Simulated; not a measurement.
# Debugging a many-body input for SiC (P6_3mc)

A first try at the G0W0 gap of SiC (P6_3mc), what the program said, and an input that works.

Program: an electronic-structure code. Level of theory: G0W0 on PBE, plane waves, PAW. Results are calculated unless marked as measured.

**1. The starting structure**

The structure is hexagonal, space group P6_3mc (No. 186). Conventional cell: a = 3.076 Å, b = 3.076 Å, c = 10.071 Å, α = 90.00°, β = 90.00°, γ = 120.00°. Nearest to Si lie 4 C at 1.88 to 1.89 Å. Nearest to C lie 4 Si at 1.88 to 1.89 Å. Nearest to C lie 4 Si at 1.88 to 1.89 Å. Farther neighbours are not listed.

The cell and positions are those that the Materials Project relaxed with its own functionals (PBE, PBE+U or r2SCAN), kept fixed. The default PAW set here is soft_2. Its files were made with PBE.

**2. First try**

input.yaml reads:

```yaml
crystal:
  lattice:
    - [3.0756941497, 0.0, 0.0]
    - [-1.5378470748, 2.6636292679, 0.0]
    - [0.0, 0.0, 10.07064648]
  atoms:
    - { symbol: Si, position: [0.66666667, 0.33333333, 0.93784198] }
    - { symbol: Si, position: [0.33333333, 0.66666667, 0.43784198] }
    - { symbol: Si, position: [0.0, 0.0, 0.68789438] }
    - { symbol: Si, position: [0.0, 0.0, 0.18789438] }
    - { symbol: C, position: [0.66666667, 0.33333333, 0.74980259] }
    - { symbol: C, position: [0.33333333, 0.66666667, 0.24980259] }
    - { symbol: C, position: [0.0, 0.0, 0.50046005] }
    - { symbol: C, position: [0.0, 0.0, 0.00046005] }
kpoints:
  mp_grid: { grid: [6, 6, 2] }
hamiltonian:
  xc: pbe
scf:
  occupations: { method: fixed }
gw:
  n_empty_bands: 134
  ecut_chi: 10
  qp_bands: [v2, c2]
  qp_kpoints: band_edges
  screening: { model: contour_deformation }
```

The run is started by

```bash
$ dft run input.yaml --threads 3 --pin off --max-ram 92160MiB --backend cuda --events-out ev --progress --plain --runs-dir out --devices 1 --max-vram 13GiB
```

Numbers of over 12 decimals in the logs are rounded to 6 here.

What it wrote:

```text
GPUs: using 1 of 1 available (devices: 1).
Engine: dft, x86_64-unknown-linux-gnu
Pseudopotentials: kind: paw
Pseudopotential: Si, paw, valence charge 4, recommended cutoff 420 eV (normal), Si.paw
Pseudopotential: C, paw, valence charge 4, recommended cutoff 420 eV (normal), C.paw
Functional definition: PBE
  parameter kappa = 0.804
  parameter beta = 0.066725
  exchange = pbe_x(kappa = kappa, mu = beta*pi^2/3)
  correlation = pbe_c(beta = beta)
device memory: the entry about to start is reckoned to put 0.8 GiB on a device that reports 51.6 GiB free (of which the cap on the GPU budget leaves the run 13.0 GiB)
GPU FFT provider: cuFFT
GPU libraries: cuBLAS 13.8.2, cuFFT 12.4.0, cuSOLVER 12.3.4
Crystal: 8 atoms, lattice volume = 82.504 Å³
Basis set: ecut = 420 eV, 1605 PW (Γ)
Bands: 24, of which v1, the nominal top of the filled ones, is band 16 counted from 1 (15 counted from 0)
Symmetry: 12 space group operations
Space group: P63mc (ITA 186), of the structure as read, at distance tolerance 4.4e-5 Å
k-points: 14 of 72
Non-local potential: Si, projectors of the file, l = 0: 2, l = 1: 2, l = 2: 2
Non-local potential: C, projectors of the file, l = 0: 2, l = 1: 2, l = 2: 1
PAW form: soft (Blöchl's): semilocal exchange-correlation on the pseudo side does not see the compensation charge
PAW one-centre angular grid: Si, 110 points (default); XC on 64 Gauss nodes
PAW one-centre angular grid: C, 110 points (default); XC on 64 Gauss nodes
Initial density: superposition of atomic densities (neutral atoms: chi_scale 0, normalization atom), corrected by the library's trained network
Initial wavefunctions: pseudopotential atomic-orbital guess
GPU buffer pool allocated for 41472 grid points (all kernels)
GPU transforms: local potential and band sums: pruned to the plane-wave sphere, on 24×24×72
Functional: x = pbe(κ = 0.804, μ = 0.219515), c = pbe(β = 0.066725)
SCF iter   1: F=—  HF=-3548.606233 eV  |F-HF|=—  |Δ(HF+E_count)|=         —  Δρ=2.41e-3  dr2=4.82e-3  ethr=1.77e-3  ⟨swp⟩=4.3  Hψ=1583  notcnv=0  defer=80
preconditioner: auto → none  [insulator: Δε(μ)=2.199 eV  Ē_g=11.975 eV  n_scr=6 (ndim 8)  ℏωp=23.1 eV  f_vac=0.000  ε∞_Penn≈4.7]
SCF iter   2: F=—  HF=-3548.606041 eV  |F-HF|=—  |Δ(HF+E_count)|=   1.92e-4  Δρ=9.21e-4  dr2=3.77e-4  ethr=1.51e-5  ⟨swp⟩=2.4  Hψ=687  notcnv=0  defer=84
SCF iter   3: F=—  HF=-3548.606152 eV  |F-HF|=—  |Δ(HF+E_count)|=   1.11e-4  Δρ=4.19e-4  dr2=5.91e-5  ethr=1.18e-6  ⟨swp⟩=2.0  Hψ=466  notcnv=0  defer=84
SCF iter   4: F=—  HF=-3548.606249 eV  |F-HF|=—  |Δ(HF+E_count)|=   9.77e-5  Δρ=1.71e-4  dr2=2.36e-5  ethr=1.85e-7  ⟨swp⟩=2.0  Hψ=491  notcnv=0  defer=75
SCF iter   5: F=—  HF=-3548.606252 eV  |F-HF|=—  |Δ(HF+E_count)|=   2.47e-6  Δρ=3.04e-5  dr2=3.24e-7  ethr=7.38e-8  ⟨swp⟩=2.1  Hψ=447  notcnv=0  defer=82
SCF iter   6: F=-3548.606253 eV  HF=-3548.606253 eV  |F-HF|=2.37e-8  |Δ(HF+E_count)|=   8.81e-7  Δρ=7.53e-6  dr2=4.96e-8  ethr=3.13e-10  ⟨swp⟩=9.4  Hψ=1531  notcnv=0
SCF 1 converged in 6 iterations: F = -3548.606253 eV  dr2 = 4.96e-8
[...]
device memory: the entry about to start is reckoned to put 0.9 GiB (of the 0.9 GiB reckoned in all, the device holds 0.1 GiB already) on a device that reports 47.1 GiB free (of which the cap on the GPU budget leaves the run 12.9 GiB)
NSCF: frozen V_eff on 14 k-points, pencils in batches of 32, up to order 96
[...]
device memory: the entry about to start is reckoned to put 4.1 GiB on a device that reports 47.0 GiB free (of which the cap on the GPU budget leaves the run 13.0 GiB)
NSCF: frozen V_eff on 14 k-points
G₀W₀ screening: q 1/14
[... further progress lines ...]
SCF converged after 6 iterations
Free energy (F): -3548.606253 eV
Harris-Foulkes:  -3548.606253 eV  (|F-HF|=2.37e-8)
Internal energy: -3548.606253 eV  (E = F + TS)
E sigma→0 (E₀):  -3548.606253 eV
Fermi energy:    9.591641 eV
--- Per-component energies (eV) ---
  E_band       = 115.887826
  E_kinetic    = 543.758002
  E_local      = -418.624462  (includes V_loc(G=0)·N_el)
  E_nonlocal   = 207.466506
  E_hartree    = 129.035319
  E_xc         = -422.299131
  E_vxc        = -437.859126  (∫ρ·V_xc dr)
  E_paw        = -2448.421233  (= ΣΔE_a)
  E_vpaw       = -36.923201  (= ΣTr[D̂ρ^β])
  E_aug_tail   = 0.000057  (compensation charges beyond the density's cutoff)
  E_ewald      = -1139.521310
  E_smearing   = -0.000000  (= −TS)
  E_closure    = 0.000000  (closes the sum)
  Σ components = -3548.606253   (vs F -3548.606253, Δ=0.00e0)
--- Band table (eV; the first three rows and the last of 14) ---
  k-point 0: bands = [... 12 lower, 9.0079, 9.5391, 9.5916, 9.5916, 14.6998, 15.2784, 15.8933, 15.9238, ... 4 higher]
  k-point 1: bands = [... 12 lower, 9.3852, 9.3852, 9.3852, 9.3852, 14.9083, 14.9083, 16.3668, 16.3668, ... 4 higher]
  k-point 2: bands = [... 12 lower, 8.3657, 8.4272, 9.2060, 9.3454, 14.3728, 15.0598, 15.3370, 16.4075, ... 4 higher]
  k-point 13: bands = [... 12 lower, 6.8362, 6.8362, 7.1385, 7.1385, 12.8315, 12.8315, 16.2794, 16.2794, ... 4 higher]
--- G₀W₀: contour deformation, 6 samples at zero and on the imaginary axis and 1 off it, 72 q-points, 134 empty bands' worth ---
  eigenvalues of the whole cell's RPA ε∞ on this k-mesh (on a slab, of 1 + 4πα/V) = 7.5511, 7.6533, 7.6533; static W/v taken at q = 0 is 0.131149
  bands read: the sum over 150 bands ends inside a degenerate multiplet in 2 slots, whose members it reads at an even weight; the widest, k=1: bands 149 to 152 (counted from 1) at 2/4 each
  gw.qp_kpoints: band_edges: 10 of 14 stored k-points solved, in 1 pass; an edge of the gap read off the rows below is read off those points alone
    valence top: of the k-points left out ik 8 came nearest to being solved in a further pass, in band 16 (counted from 1, as in the quasiparticle table): it holds the edge there only if its correction is more favourable than any solved in that band by at least 0.933 eV; those differ by 0.311 eV
    conduction bottom: of the k-points left out ik 10 came nearest to being solved in a further pass, in band 17 (counted from 1, as in the quasiparticle table): it holds the edge there only if its correction is more favourable than any solved in that band by at least 1.087 eV; those differ by 0.455 eV
    ik  band        ε_KS         Σx   Σc(E_QP)       V_xc       Z   E_QP_lin       E_QP  E_QP is
     0    15      9.5916   -18.3593     2.7581   -15.7701  0.8417     9.7603     9.7605  root
     0    16      9.5916   -18.3593     2.7581   -15.7701  0.8417     9.7603     9.7605  root
     0    17     14.6998    -9.1253    -3.8833   -14.4751  0.8411    16.1837    16.1663  root
     0    18     15.2784    -8.9369    -3.9592   -14.4368  0.8388    16.8395    16.8191  root
     1    15      9.3852   -18.3985     2.8035   -15.7316  0.8407     9.5218     9.5220  root
     1    16      9.3852   -18.3985     2.8035   -15.7316  0.8407     9.5218     9.5220  root
     1    17     14.9083    -9.0650    -3.9076   -14.4648  0.8405    16.4189    16.4005  root
     1    18     14.9083    -9.0650    -3.9076   -14.4648  0.8405    16.4189    16.4005  root
     2    15      9.2060   -18.2963     2.7540   -15.6599  0.8405     9.3235     9.3236  root
     2    16      9.3454   -18.4973     2.8128   -15.8138  0.8407     9.4746     9.4748  root
     2    17     14.3728    -7.4895    -3.8122   -12.6321  0.8406    15.7174    15.7033  root
     2    18     15.0598    -7.5137    -3.9128   -12.8496  0.8375    16.5011    16.4828  root
     3    15      9.0339   -18.4547     2.8736   -15.6662  0.8390     9.1190     9.1191  root
     3    16      9.0339   -18.4547     2.8736   -15.6662  0.8390     9.1190     9.1191  root
[...]
12    18     13.5649    -7.0926    -3.5569   -11.8432  0.8420    14.7691    14.7586  root
    13    15      7.1385   -18.3251     3.2614   -14.9212  0.8274     6.9959     6.9961  root
    13    16      7.1385   -18.3251     3.2614   -14.9212  0.8274     6.9959     6.9961  root
    13    17     12.8315    -6.8414    -3.4970   -11.4568  0.8456    13.9582    13.9499  root
    13    18     12.8315    -6.8414    -3.4970   -11.4568  0.8456    13.9582    13.9499  root
```

The job ended after 12 s (1 × NVIDIA H100 80GB HBM3 (shared by 6 runs) with 3 threads of AMD EPYC 7R13 (Zen 3), shared host; peak memory 1.1 GiB; 15 s of CPU time).

Reading the cycles: dr2 is the Hartree energy of the density residual (eV), the measure of convergence; HF is the Harris–Foulkes estimate of the energy, which meets the free energy F at convergence.

Q: What is the fault?

The run ended normally, though the input holds a fault or crude settings.

The fault: screening cutoff of 10 eV. Nearly all local fields and short-range correlation are left out.

It printed a gap of 3.09 eV, which is an artefact of the settings.

**3. A better input**

G0W0 replaces the xc potential by the self-energy, built once from these orbitals. Only a window of levels is corrected, while the sums run over the empty bands that the input names.

Changes to input.yaml since step 2:

```diff
@@ -21,4 +21,4 @@
 gw:
-  n_empty_bands: 134
-  ecut_chi: 10
+  n_empty_bands: 246
+  ecut_chi: 120
   qp_bands: [v2, c2]
```

What it wrote:

```text
GPUs: using 1 of 1 available (devices: 1).
[...]
GPU FFT provider: cuFFT
GPU libraries: cuBLAS 13.8.2, cuFFT 12.4.0, cuSOLVER 12.3.4
Crystal: 8 atoms, lattice volume = 82.504 Å³
Basis set: ecut = 420 eV, 1605 PW (Γ)
Bands: 24, of which v1, the nominal top of the filled ones, is band 16 counted from 1 (15 counted from 0)
[... 1 set-up line as in the run before ...]
[...]
k-points: 14 of 72
[...]
GPU buffer pool allocated for 41472 grid points (all kernels)
[...]
SCF iter   1: F=—  HF=-3548.606233 eV  |F-HF|=—  |Δ(HF+E_count)|=         —  Δρ=2.41e-3  dr2=4.82e-3  ethr=1.77e-3  ⟨swp⟩=4.3  Hψ=1583  notcnv=0  defer=80
[...]
SCF iter   6: F=-3548.606253 eV  HF=-3548.606253 eV  |F-HF|=2.37e-8  |Δ(HF+E_count)|=   8.81e-7  Δρ=7.53e-6  dr2=4.96e-8  ethr=3.13e-10  ⟨swp⟩=9.4  Hψ=1531  notcnv=0
SCF 1 converged in 6 iterations: F = -3548.606253 eV  dr2 = 4.96e-8
[...]
0    15      9.5916   -18.3593     2.1177   -15.7701  0.7902     9.1185     9.1201  root
     0    16      9.5916   -18.3593     2.1177   -15.7701  0.7902     9.1185     9.1201  root
     0    17     14.6998    -9.1253    -4.7667   -14.4751  0.8026    15.2856    15.2830  root
     0    18     15.2784    -8.9369    -4.8965   -14.4368  0.7999    15.8850    15.8818  root
     1    15      9.3852   -18.3985     2.1750   -15.7316  0.7894     8.8917     8.8935  root
     1    16      9.3852   -18.3985     2.1750   -15.7316  0.7894     8.8917     8.8935  root
     1    17     14.9083    -9.0650    -4.8091   -14.4648  0.8018    15.5017    15.4990  root
     1    18     14.9083    -9.0650    -4.8091   -14.4648  0.8018    15.5017    15.4990  root
[...]
13    15      7.1385   -18.3251     2.7289   -14.9212  0.7780     6.4589     6.4636  root
    13    16      7.1385   -18.3251     2.7289   -14.9212  0.7780     6.4589     6.4636  root
    13    17     12.8315    -6.8414    -4.2684   -11.4568  0.8161    13.1793    13.1785  root
    13    18     12.8315    -6.8414    -4.2684   -11.4568  0.8161    13.1793    13.1785  root
[key lines of the parts left out:]
SCF converged after 6 iterations
Free energy (F): -3548.606253 eV
Fermi energy:    9.591641 eV
```

The job ended after 18 s (1 × NVIDIA H100 80GB HBM3 (shared by 6 runs) with 3 threads; peak memory 1.3 GiB).

This step gave:

```
bands summed                                 : 262
RPA ε∞ on this mesh (eigenvalues)            : 6.941, 7.021, 7.021
plane waves in the screening matrix          : 251
q-points in the mesh                         : 72
G0W0 gap on the mesh                         : 3.009 eV
k of the valence top                         : 0, 0, 0
k of the conduction bottom                   : 0, -0.5, 0
starting gap on the mesh                     : 2.224 eV
Z at the valence top                         : 0.7902
Z at the conduction bottom                   : 0.8154
least direct G0W0 gap on the computed points : 4.234 eV
```

The gap on the mesh goes from 2.22 eV to 3.01 eV, a correction of +0.78 eV. Between the two edge states, bare exchange in place of the xc potential would open the gap by 6.95 eV, and correlation takes back 6.16 eV.

**4. Outcome**

```yaml
first_try: converged after 12 s
better_run: G0W0 gap on the mesh 3.01 eV (6×6×2 mesh, 246 empty bands, screening to 120 eV)
```

**Reading.** The second run differs in: empty bands and screening cutoff (eV). Bands and cutoff are finite, so the gap is not at the basis limit. The miss can reach some tenths of an eV and take either sign; the mesh is an error of its own.

[Paths, hosts, dates, memory and timing lines, banners, echoed tables and standing remarks are left out of the program output.]

[Logs are printed without paths, hosts, clocks, repeated set-up lines and the standing remarks that a program may print on its own settings, such as how far it seeks lower states.]

[Runs of the session that timed out or met a known fault of the program may be left out.]

[Cells called generated may have been cut or substituted from an entry of the Crystallography Open Database or the Materials Project.]

[Hosts, paths, dates, database ids (printed as entryN), source tags and the programs' standing remarks are cut or masked in the printed files.]
